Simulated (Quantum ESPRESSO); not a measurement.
# ZnS (F-43m): zone-centre phonons, part 2 of 2

Aim: the zone-centre modes of ZnS (F-43m).

Quantum ESPRESSO 7.5; DFT LDA, scalar-relativistic, plane waves, PseudoDojo norm-conserving pseudopotentials.

So far. Step 2 (A first look): A gap of 1.9 eV opens on this mesh, so the crystal is taken as an insulator; the start stands at -4.4 GPa. Step 4 (Self-consistent run for the response): The cell stands at -0.001 GPa, close enough for phonons. The relaxed cell has a = 5.298 Å (conventional setting).

The database entry behind the starting cell differs from later determinations by our own check (about 0.1 % short), so it need not match the best structure at ambient conditions.

### 5. Zone-centre response

At q = 0 one unit cell holds all displacements; symmetry groups them into irreducible representations that are solved one by one. The response to a field gives ε∞ and the Born charges, which polar modes need.

ph.in reads:

```
phonons
 &inputph
    prefix='x',
    outdir='./tmp',
    fildyn='g.dyn',
    tr2_ph=1.0d-18,
    epsil=.true.,
 /
0.000000000000 0.000000000000 0.000000000000
```

Launch:

```sh
OMP_NUM_THREADS=1 mpirun -n 4 ph.x -nk 4 -in ph.in > ph.out
```

The log of the run:

```text
[banners, grids, parts of the stress and lines that vanish by symmetry left out]
[banner, memory and clock lines left out]
Program PHONON v.7.5

     ./tmp/x.save/

     IMPORTANT: XC functional enforced from input :
     Exchange-correlation= PW
                           (   1   4   0   0   0   0   0)
     Any further DFT definition will be discarded
     Please, verify this is what you really want

     G-vector sticks info

     Reading collected, re-writing distributed wavefunctions in ./tmp/

     Number and degeneracy of irreps per q-point
       N         xq(1)         xq(2)         xq(3)   N irreps
       1   0.000000000   0.000000000   0.000000000       2
        3   3

     Calculation of q =    0.0000000   0.0000000   0.0000000

     phonons

     bravais-lattice index     =            2
     lattice parameter (alat)  =      10.0109  a.u.
     unit-cell volume          =     250.8150 (a.u.)^3
     number of atoms/cell      =            2
     number of atomic types    =            2
     kinetic-energy cut-off    =      92.0000  Ry
     charge density cut-off    =     368.0000  Ry
     convergence threshold     =      1.0E-18
     beta                      =       0.7000
     number of iterations used =            4
     Exchange-correlation= PW
                           (   1   4   0   0   0   0   0)

     celldm(1)=   10.01085  celldm(2)=    0.00000  celldm(3)=    0.00000
     celldm(4)=    0.00000  celldm(5)=    0.00000  celldm(6)=    0.00000

     crystal axes: (cart. coord. in units of alat)
               a(1) = ( -0.5000  0.0000  0.5000 )
               a(2) = (  0.0000  0.5000  0.5000 )
               a(3) = ( -0.5000  0.5000  0.0000 )

     reciprocal axes: (cart. coord. in units 2 pi/alat)
               b(1) = ( -1.0000 -1.0000  1.0000 )
               b(2) = (  1.0000  1.0000  1.0000 )
               b(3) = ( -1.0000  1.0000 -1.0000 )

     Atoms inside the unit cell:

     Cartesian axes

     site n.  atom      mass           positions (alat units)
        1  Zn     65.3800   tau(    1) = (   -0.25000    0.25000    0.25000  )
        2  S      32.0600   tau(    2) = (    0.00000    0.00000    0.00000  )

     Computing dynamical matrix for
                    q = (   0.0000000   0.0000000   0.0000000 )

     25 Sym.Ops. (with q -> -q+G )

     G cutoff =  934.1797  (  29939 G-vectors)     FFT grid: ( 45, 45, 45)
     number of k points=    29
                       cart. coord. in units 2pi/alat
        k(    1) = (   0.0000000   0.0000000   0.0000000), wk =   0.0039062
        k(    2) = (  -0.1250000   0.1250000  -0.1250000), wk =   0.0312500
        k(    3) = (  -0.2500000   0.2500000  -0.2500000), wk =   0.0312500
        [... further k-points left out ...]

     PseudoPot. # 1 for Zn read from file:
     ./pseudo/Zn.upf
     Pseudo is Norm-conserving + core correction, Zval = 20.0
     Using radial grid of 1296 points,  6 beta functions with:
                l(1) =   0
                l(2) =   0
                l(3) =   1
                l(4) =   1
                l(5) =   2
                l(6) =   2

     PseudoPot. # 2 for S  read from file:
     ./pseudo/S.upf
     Pseudo is Norm-conserving + core correction, Zval =  6.0
     Using radial grid of 1132 points,  6 beta functions with:
                l(1) =   0
                l(2) =   0
                l(3) =   1
                l(4) =   1
                l(5) =   2
                l(6) =   2

     Mode symmetry, T_d (-43m)  point group:

     Electric field:
     Dielectric constant
     Born effective charges as d Force / d E

     Atomic displacements:
     There are    2 irreducible representations

     Representation     1      3 modes -  To be done

     Representation     2      3 modes -  To be done

     Alpha used in Ewald sum =   2.8000

     Electric Fields Calculation

      iter #   1   av.it.:   8.6
      thresh= 1.000E-02 alpha_mix =  0.700 |ddv_scf|^2 =  6.632E-08

      iter #   2   av.it.:  17.7
      thresh= 2.575E-05 alpha_mix =  0.700 |ddv_scf|^2 =  6.642E-09

      iter #   3   av.it.:  17.0
      thresh= 8.150E-06 alpha_mix =  0.700 |ddv_scf|^2 =  5.321E-11

      iter #   4   av.it.:  17.7
      thresh= 7.294E-07 alpha_mix =  0.700 |ddv_scf|^2 =  1.471E-12

      iter #   5   av.it.:  17.9
      thresh= 1.213E-07 alpha_mix =  0.700 |ddv_scf|^2 =  6.547E-14

      iter #   6   av.it.:  17.6
      thresh= 2.559E-08 alpha_mix =  0.700 |ddv_scf|^2 =  4.455E-16

      iter #   7   av.it.:  17.7
      thresh= 2.111E-09 alpha_mix =  0.700 |ddv_scf|^2 =  8.160E-18

      iter #   8   av.it.:  18.5
      thresh= 2.857E-10 alpha_mix =  0.700 |ddv_scf|^2 =  3.779E-20

     End of electric fields calculation

          Dielectric constant in cartesian axis

          (       6.348392055       0.000000000      -0.000000000 )
          (       0.000000000       6.348392055      -0.000000000 )
          (       0.000000000      -0.000000000       6.348392055 )

          Effective charges (d Force / dE) in cartesian axis without acoustic sum rule applied (asr)

           atom    1  Zn    Mean Z*:        1.90971
      Ex  (        1.90971        0.00000        0.00000 )
      Ey  (        0.00000        1.90971        0.00000 )
      Ez  (        0.00000        0.00000        1.90971 )
           atom    2  S     Mean Z*:       -1.92898
      Ex  (       -1.92898       -0.00000        0.00000 )
      Ey  (       -0.00000       -1.92898        0.00000 )
      Ez  (        0.00000        0.00000       -1.92898 )

          Effective charges Sum: Mean:       -0.01927
             -0.01927        0.00000        0.00000
              0.00000       -0.01927        0.00000
              0.00000        0.00000       -0.01927

          Effective charges (d Force / dE) in cartesian axis with asr applied:
           atom    1  Zn    Mean Z*:        1.91935
      E*x (        1.91935        0.00000        0.00000 )
      E*y (        0.00000        1.91935        0.00000 )
      E*z (        0.00000        0.00000        1.91935 )
           atom    2  S     Mean Z*:       -1.91935
      E*x (       -1.91935       -0.00000       -0.00000 )
      E*y (       -0.00000       -1.91935       -0.00000 )
      E*z (       -0.00000       -0.00000       -1.91935 )

     Representation #   1 modes #   1   2   3

     Self-consistent Calculation

      iter #   1   av.it.:   8.7
      thresh= 1.000E-02 alpha_mix =  0.700 |ddv_scf|^2 =  1.126E-07

      iter #   2   av.it.:  17.7
      thresh= 3.355E-05 alpha_mix =  0.700 |ddv_scf|^2 =  1.152E-08

      iter #   3   av.it.:  17.5
      thresh= 1.073E-05 alpha_mix =  0.700 |ddv_scf|^2 =  1.254E-10

      iter #   4   av.it.:  17.1
      thresh= 1.120E-06 alpha_mix =  0.700 |ddv_scf|^2 =  4.103E-13

      iter #   5   av.it.:  18.0
      thresh= 6.406E-08 alpha_mix =  0.700 |ddv_scf|^2 =  2.672E-15

      iter #   6   av.it.:  18.3
      thresh= 5.169E-09 alpha_mix =  0.700 |ddv_scf|^2 =  6.287E-17

[...]
End of self-consistent calculation

     Convergence has been achieved

     Representation #   2 modes #   4   5   6

     Self-consistent Calculation

[...]
iter #   3   av.it.:  18.2
      thresh= 8.696E-05 alpha_mix =  0.700 |ddv_scf|^2 =  2.724E-09

      iter #   4   av.it.:  18.3
      thresh= 5.219E-06 alpha_mix =  0.700 |ddv_scf|^2 =  2.191E-10

      iter #   5   av.it.:  18.4
      thresh= 1.480E-06 alpha_mix =  0.700 |ddv_scf|^2 =  1.183E-12

      iter #   6   av.it.:  19.0
      thresh= 1.088E-07 alpha_mix =  0.700 |ddv_scf|^2 =  3.803E-15

      iter #   7   av.it.:  18.5
      thresh= 6.167E-09 alpha_mix =  0.700 |ddv_scf|^2 =  1.855E-16

      iter #   8   av.it.:  18.7
      thresh= 1.362E-09 alpha_mix =  0.700 |ddv_scf|^2 =  1.879E-18

      iter #   9   av.it.:  18.4
      thresh= 1.371E-10 alpha_mix =  0.700 |ddv_scf|^2 =  1.233E-20

     End of self-consistent calculation

     Convergence has been achieved

     Number of q in the star =    1
     List of q in the star:
          1   0.000000000   0.000000000   0.000000000

          Dielectric constant in cartesian axis

          (       6.348392055       0.000000000      -0.000000000 )
          (       0.000000000       6.348392055      -0.000000000 )
          (       0.000000000      -0.000000000       6.348392055 )

          Effective charges (d Force / dE) in cartesian axis without acoustic sum rule applied (asr)

           atom    1  Zn    Mean Z*:        1.90971
      Ex  (        1.90971        0.00000        0.00000 )
      Ey  (        0.00000        1.90971        0.00000 )
      Ez  (        0.00000        0.00000        1.90971 )
           atom    2  S     Mean Z*:       -1.92898
      Ex  (       -1.92898       -0.00000        0.00000 )
      Ey  (       -0.00000       -1.92898        0.00000 )
      Ez  (        0.00000        0.00000       -1.92898 )

          Effective charges Sum: Mean:       -0.01927
             -0.01927        0.00000        0.00000
              0.00000       -0.01927        0.00000
              0.00000        0.00000       -0.01927

          Effective charges (d Force / dE) in cartesian axis with asr applied:
           atom    1  Zn    Mean Z*:        1.91935
      E*x (        1.91935        0.00000        0.00000 )
      E*y (        0.00000        1.91935        0.00000 )
      E*z (        0.00000        0.00000        1.91935 )
           atom    2  S     Mean Z*:       -1.91935
      E*x (       -1.91935       -0.00000       -0.00000 )
      E*y (       -0.00000       -1.91935       -0.00000 )
      E*z (       -0.00000       -0.00000       -1.91935 )

     Diagonalizing the dynamical matrix

     q = (    0.000000000   0.000000000   0.000000000 )

 **************************************************************************
     freq (    1) =       0.086081 [THz] =       2.871355 [cm-1]
     freq (    2) =       0.086081 [THz] =       2.871355 [cm-1]
     freq (    3) =       0.086081 [THz] =       2.871355 [cm-1]
     freq (    4) =       8.729681 [THz] =     291.190810 [cm-1]
     freq (    5) =       8.729681 [THz] =     291.190810 [cm-1]
     freq (    6) =       8.729681 [THz] =     291.190810 [cm-1]
 **************************************************************************

     Mode symmetry, T_d (-43m)  point group:

     freq (   1-   3) =          2.9  [cm-1]   --> T_2  G_15 P_4   I+R
     freq (   4-   6) =        291.2  [cm-1]   --> T_2  G_15 P_4   I+R
```

Wall time 10 min (4 MPI ranks of Arm Neoverse N1, shared host).

Numbers from this step:

```yaml
miss_of_the_charge_sum_rule: 0.01927 e
largest_acoustic_frequency_at_the_zone_centre_before_the_sum_rule: 2.87 cm⁻¹
highest_optical_zone_centre_mode_no_lo_to_term: 291.2 cm⁻¹
lowest_optical_zone_centre_mode: 291.2 cm⁻¹
mean_high_frequency_dielectric_constant: 6.348
largest_born_charge_in_size_third_of_the_trace: 1.929 e
```

Born charge (rows field, columns displacement), before the sum rule (e), principal values of the symmetric part by kind of site:

| atom | atoms with these values | low | middle | high | mean |
| --- | --- | --- | --- | --- | --- |
| Zn1 | 1 | 1.91 | 1.91 | 1.91 | 1.91 |
| S2 | 1 | -1.93 | -1.93 | -1.93 | -1.93 |

In full for S2:

```
-1.93  0.00  0.00
 0.00 -1.93  0.00
 0.00  0.00 -1.93
```

High-frequency dielectric tensor:

```
6.35 0.00 0.00
0.00 6.35 0.00
0.00 0.00 6.35
```

The acoustic modes at Γ come out as far as 2.9 cm⁻¹ from zero, where they should vanish, a small numerical error; the Born charges miss their sum rule by 0.019 e, which is good.

### 6. Modes with the sum rule

A rigid shift of the crystal must cost nothing, but grids and finite bases break this; the acoustic sum rule is imposed before the matrix is diagonalised again. With Born charges the intensities follow, and the static dielectric tensor.

dynmat.in reads:

```
 &input
    fildyn='g.dyn',
    asr='simple',
    fileig='dynmat.eig',
    lperm=.true.,
 /
```

Launch:

```sh
dynmat.x -in dynmat.in > dynmat.out
```

The log of the run:

```text
[banner, memory and clock lines left out]
Program DYNMAT v.7.5

     Reading Dynamical Matrix from file g.dyn
     ...Force constants read
     ...epsilon and Z* read
     A direction for q was not specified:TO-LO splitting will be absent

     Polarizability (A^3 units)
     multiply by 0.359351 for Clausius-Mossotti correction
        15.818682    0.000000    0.000000
         0.000000   15.818682   -0.000000
        -0.000000   -0.000000   15.818682

     IR activities are in (D/A)^2/amu units

# mode   [cm-1]    [THz]      IR
    1     -0.00   -0.0000    0.0000
    2     -0.00   -0.0000    0.0000
    3     -0.00   -0.0000    0.0000
    4    291.19    8.7295    3.9510
    5    291.19    8.7295    3.9510
    6    291.19    8.7295    3.9510

Electronic dielectric permittivity tensor (relative, adimensional)
         6.348392    0.000000    0.000000
         0.000000    6.348392   -0.000000
        -0.000000   -0.000000    6.348392

 ... with zone-center polar mode contributions
         9.022401    0.000000    0.000000
         0.000000    9.022401    0.000000
         0.000000    0.000000    9.022401
```

It took 0.48 s on 1 thread.

Read from the output:

```
mean static dielectric constant : 9.022
```

Unit eigenvectors of the mass-weighted matrix after the sum rule; no LO-TO term. Modes at Γ, with each element's share of the kinetic energy:

| mode | frequency (cm⁻¹) | symmetry | Zn % | S % |
| --- | --- | --- | --- | --- |
| 1 | 0.0 | acoustic | 67 | 33 |
| 2 | 0.0 | acoustic | 67 | 33 |
| 3 | 0.0 | acoustic | 67 | 33 |
| 4 | 291.2 | T2 | 33 | 67 |
| 5 | 291.2 | T2 | 33 | 67 |
| 6 | 291.2 | T2 | 33 | 67 |

Displacements in mode 4 (291.2 cm⁻¹), the largest set to 1:
```
Zn1  0.00 -0.49  0.00
S2   0.00  1.00  0.00
```

Degenerate modes summed, no LO-TO term. Lines of the infrared spectrum (strongest = 100):

| position (cm⁻¹) | lines merged | label | IR intensity, relative |
| --- | --- | --- | --- |
| 291 | 3 | T2 | 100 |

Static dielectric tensor (ions relaxed, fixed cell):

```
9.02 0.00 0.00
0.00 9.02 0.00
0.00 0.00 9.02
```

The rule moves no optical mode by more than 0.1 cm⁻¹.

### 7. Modes along a direction of q (1 0 0)

A longitudinal polar mode sets up a macroscopic field that stiffens it; the term hangs on the direction from which q goes to zero.

dynmat.in reads:

```
 &input
    fildyn='g.dyn',
    asr='simple',
    fileig='dynmat.eig',
    q(1)=1.0,
    q(2)=0.0,
    q(3)=0.0,
 /
```

Launch:

```sh
dynmat.x -in dynmat.in > dynmat.out
```

The log of the run:

```text
[banner, memory and clock lines left out]
Program DYNMAT v.7.5

     Reading Dynamical Matrix from file g.dyn
     ...Force constants read
     ...epsilon and Z* read

     Polarizability (A^3 units)
     multiply by 0.359351 for Clausius-Mossotti correction
        15.818682    0.000000    0.000000
         0.000000   15.818682   -0.000000
        -0.000000   -0.000000   15.818682

     IR activities are in (D/A)^2/amu units

# mode   [cm-1]    [THz]      IR
    1     -0.00   -0.0000    0.0000
    2     -0.00   -0.0000    0.0000
    3      0.00    0.0000    0.0000
    4    291.19    8.7295    3.9510
    5    291.19    8.7295    3.9510
    6    347.13   10.4068    3.9510
```

Elapsed: 0.48 s, on 1 thread.

Read from the output:

```yaml
highest_mode_moved_by_the_lo_to_term: 347.1 cm⁻¹
```

Zone-centre frequencies as printed; negative means imaginary. Modes:

| mode | frequency (cm⁻¹) |
| --- | --- |
| 1 | 0 |
| 2 | 0 |
| 3 | 0 |
| 4 | 291.2 |
| 5 | 291.2 |
| 6 | 347.1 |

The field moves one mode, from 291 to 347 cm⁻¹; the others stay.

### 8. Outcome

* space group after relaxation: F-43m
* volume per atom: 18.6 Å³
* gap on the k-mesh: 2.12 eV
* highest optical zone-centre mode (no LO-TO term): 291.2 cm⁻¹
* highest mode moved by the LO-TO term: 347.1 cm⁻¹
* mean high-frequency dielectric constant: 6.35
* largest Born charge in size (third of the trace): 1.93 e
* mean static dielectric constant: 9.02
* imaginary optical modes at the zone centre (no q mesh in this session): none

At the LDA level the optical modes of ZnS (F-43m) at the zone centre (no LO-TO term) lie at 291 cm⁻¹. Along the directions run, the highest mode that the macroscopic field moves lies at 347 cm⁻¹. Lattice motion raises the mean dielectric constant from 6.348 to 9.022. The Born charge of Zn is 1.910 e against a formal charge of +2, close to the ionic value. The Lyddane-Sachs-Teller relation holds: (ωLO/ωTO)² is 1.42 and ε₀/ε∞ is 1.42. These are harmonic frequencies at zero temperature: anharmonic shifts and linewidths and thermal expansion are left out.

[Host names and launcher messages were left out of these logs when they were recorded.]

[Logs are printed without paths, hosts, clocks, repeated set-up lines and the standing remarks that a program may print on its own settings, such as how far it seeks lower states.]

[Hosts, paths, dates, database ids (printed as entryN), source tags and the programs' standing remarks are cut or masked in the printed files.]
